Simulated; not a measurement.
# SnS (Pnma): spin-orbit coupling beyond the local functionals

Aim: the spin-orbit change of the gap of SnS (Pnma).

Program: an electronic-structure code. Level of theory: density functionals with and without spin-orbit coupling, plane waves, PAW. Results are calculated unless marked as measured.

**The experiments to reproduce.**

- Gap 1.23 eV: lowest direct transition E1, y-polarised, valley on Gamma-Y; photoreflectance, Aspnes fit; 20 K; bulk crystal (exfoliated Bridgman single crystal) (“Linear dichroism of the optical properties of SnS and SnSe van der Waals crystals”, 2024, arxiv:2409.17412).

- Gap 1.16 eV: fundamental indirect gap E0 (VBM on Gamma-X to CBM on Gamma-Y); x-polarised optical absorption, Tauc plot; 20 K; bulk crystal (exfoliated Bridgman single crystal, intrinsic p-type) (“Linear dichroism of the optical properties of SnS and SnSe van der Waals crystals”, 2024, arxiv:2409.17412).

- Gap 1.3 eV: optical gap for polarisation along zigzag (a) direction, approximate; spectroscopic ellipsometry; 300 K; bulk crystal (single crystal, temperature-gradient growth) (“Anisotropic Behavior of Excitons in Single Crystal alpha-SnS”, 2020, arxiv:2007.03449).

- Gap 1.07 eV: experimental band gap of bulk SnS, quoted; ceramic (bulk SnS from earlier work) (quoted in “Enhanced Thermoelectric Performance of Tin(II) Sulfide Thin Films Prepared by Aerosol Assisted Chemical Vapor Deposition”, 2023, pmc:10131136).

- Gap 1.05 eV: indirect optical gap; diffuse reflectance UV-Vis spectroscopy; ceramic (sintered textured pellet) (“Topotactic anion-exchange in thermoelectric nanostructured layered tin chalcogenides with reduced selenium content”, 2018, pmc:5939836).

This is a selection; 5 further reports are not listed.

Report form: the programs' logs are mostly left out.

## 1. The starting structure

Symmetry: Pnma, No. 62, orthorhombic system. Conventional cell: a = 11.200 Å, b = 3.987 Å, c = 4.334 Å, α = 90.00°, β = 90.00°, γ = 90.00°. Nearest to Sn lie 3 S at 2.63 to 2.67 Å. S has 3 Sn at 2.63 to 2.67 Å nearest. Farther neighbours and most contacts between anions are not listed.

As a file:

```cif
data_structure
_symmetry_space_group_name_H-M 'P 1'
_symmetry_Int_Tables_number 1
_cell_length_a 11.2000
_cell_length_b 3.9870
_cell_length_c 4.3340
_cell_angle_alpha 90.000
_cell_angle_beta 90.000
_cell_angle_gamma 90.000
_cell_volume 193.53
loop_
_atom_site_label
_atom_site_type_symbol
_atom_site_fract_x
_atom_site_fract_y
_atom_site_fract_z
_atom_site_occupancy
Sn1 Sn 0.11940 0.25000 0.11980 1
Sn2 Sn 0.38060 0.75000 0.61980 1
Sn3 Sn 0.61940 0.25000 0.38020 1
Sn4 Sn 0.88060 0.75000 0.88020 1
S5 S 0.85080 0.25000 0.47930 1
S6 S 0.64920 0.75000 0.97930 1
S7 S 0.35080 0.25000 0.02070 1
S8 S 0.14920 0.75000 0.52070 1
```

The cell and positions come from the Crystallography Open Database and are kept as given unless a step says otherwise. The default PAW set here is soft_2. Its files were made with PBE.

## 2. HSE06, 2×4×4 mesh

This step: DFT, HSE06, plane waves, PAW.

input.yaml

```yaml
crystal:
  lattice:
    - [11.2, 0.0, 0.0]
    - [0.0, 3.987, 0.0]
    - [0.0, 0.0, 4.334]
  atoms:
    - { symbol: Sn, position: [0.1194, 0.25, 0.1198] }
    - { symbol: Sn, position: [0.3806, 0.75, 0.6198] }
    - { symbol: Sn, position: [0.6194, 0.25, 0.3802] }
    - { symbol: Sn, position: [0.8806, 0.75, 0.8802] }
    - { symbol: S, position: [0.8508, 0.25, 0.4793] }
    - { symbol: S, position: [0.6492, 0.75, 0.9793] }
    - { symbol: S, position: [0.3508, 0.25, 0.0207] }
    - { symbol: S, position: [0.1492, 0.75, 0.5207] }
kpoints:
  mp_grid: { grid: [2, 4, 4] }
  band_path:
    path:
      - [0.0, 0.0, 0.0]
      - [0.5, 0.0, 0.0]
      - [0.5, 0.5, 0.0]
      - [0.0, 0.5, 0.0]
      - [0.0, 0.0, 0.5]
      - [0.5, 0.0, 0.5]
      - [0.5, 0.5, 0.5]
      - [0.0, 0.5, 0.5]
      - [0.0, 0.0, 0.45]
      - [0.0, 0.3333333333, 0.0]
      - [0.0, 0.3, 0.0]
    npoints: 1
hamiltonian:
  xc: hse06
scf:
  occupations: { method: fixed }
  n_extra_bands: 6
output:
  eigenvalues: true
```

Launch:

```console
$ dft run input.yaml --threads 3 --pin off --max-ram 92160MiB --backend cuda --events-out ev --progress --plain --runs-dir out --devices 1 --max-vram 13GiB
```

The job ended after 40 s (1 × NVIDIA H100 80GB HBM3 (shared by 6 runs) with 3 threads of AMD EPYC 7R13 (Zen 3), shared host; peak memory 1.5 GiB; 58 s of CPU time).

This step gave:

```
gap                     : 1.125 eV
valence top at          : k = (0.000, 0.000, 0.450)
conduction bottom at    : k = (0.000, 0.333, 0.000)
least direct gap        : 1.388 eV
exact-exchange fraction : 0.25
```

The gap is indirect, with the least direct gap 0.26 eV higher.

## 3. HSE06+SOC, 2×4×4 mesh

The many-body steps leave out spin-orbit coupling, so its effect is taken from a two-component run, with twice the bands.

This step: DFT, HSE06 with spin-orbit coupling, plane waves, PAW.

input.yaml: that of step 2 with these lines changed.

```diff
@@ -33,4 +33,7 @@
 scf:
-  occupations: { method: fixed }
-  n_extra_bands: 6
+  occupations: { method: fermi_dirac, width: 0.02 }
+  n_extra_bands: 12
+magnetization:
+  noncollinear: true
+  spin_orbit: true
 output:
```

Run time: 2.8 min. Hardware: 1 × NVIDIA H100 80GB HBM3 (shared by 6 runs) with 3 threads; peak memory 2.6 GiB.

Numbers from this step:

```
gap                     : 1.106 eV
valence top at          : k = (0.000, 0.000, 0.450)
conduction bottom at    : k = (0.000, 0.333, 0.000)
least direct gap        : 1.365 eV
exact-exchange fraction : 0.25
```

The gap stands −0.02 eV against HSE06.

## 4. Together

Times are wall times on 1 × NVIDIA H100 80GB HBM3 (shared by 6 runs) with 3 threads of AMD EPYC 7R13 (Zen 3), shared host, good to a factor of about two.

```
level  gap (eV)  with coupling (eV)  change (eV)  time  with coupling
HSE06      1.12                1.11        −0.02  40 s        2.8 min
```

## 5. Outcome

| Quantity | Value |
| --- | --- |
| HSE06 | 1.12 eV |
| HSE06+SOC | 1.11 eV |

In words: Spin-orbit coupling changes the gap by −0.02 eV and the least direct gap by −0.02 eV. Against experiment, by HSE06+SOC: the direct gap of 1.36 eV lies +0.13 eV from the measured 1.23 eV (direct, 20 K, 2024); the gap of 1.11 eV lies −0.05 eV from the measured 1.16 eV (indirect, 20 K, 2024); the direct gap of 1.36 eV lies +0.06 eV from the measured 1.3 eV (direct, 300 K, 2020); the gap of 1.11 eV lies +0.04 eV from the measured 1.07 eV (kind not stated, quoted 2023); the gap of 1.11 eV lies +0.06 eV from the measured 1.05 eV (indirect, 2018). An exciton line or allowed optical edge lies below the quasiparticle gap by the binding energy; a forbidden edge can push the onset above it. The lattice is static and excitons are left out.

[Paths, hosts, dates, memory and timing lines, banners, echoed tables and standing remarks are left out of the program output.]

[Logs are printed without paths, hosts, clocks, repeated set-up lines and the standing remarks that a program may print on its own settings, such as how far it seeks lower states.]

[Runs of the session that timed out or met a known fault of the program may be left out.]

[Cells called generated may have been cut or substituted from an entry of the Crystallography Open Database or the Materials Project.]

[Hosts, paths, dates, database ids (printed as entryN), source tags and the programs' standing remarks are cut or masked in the printed files.]
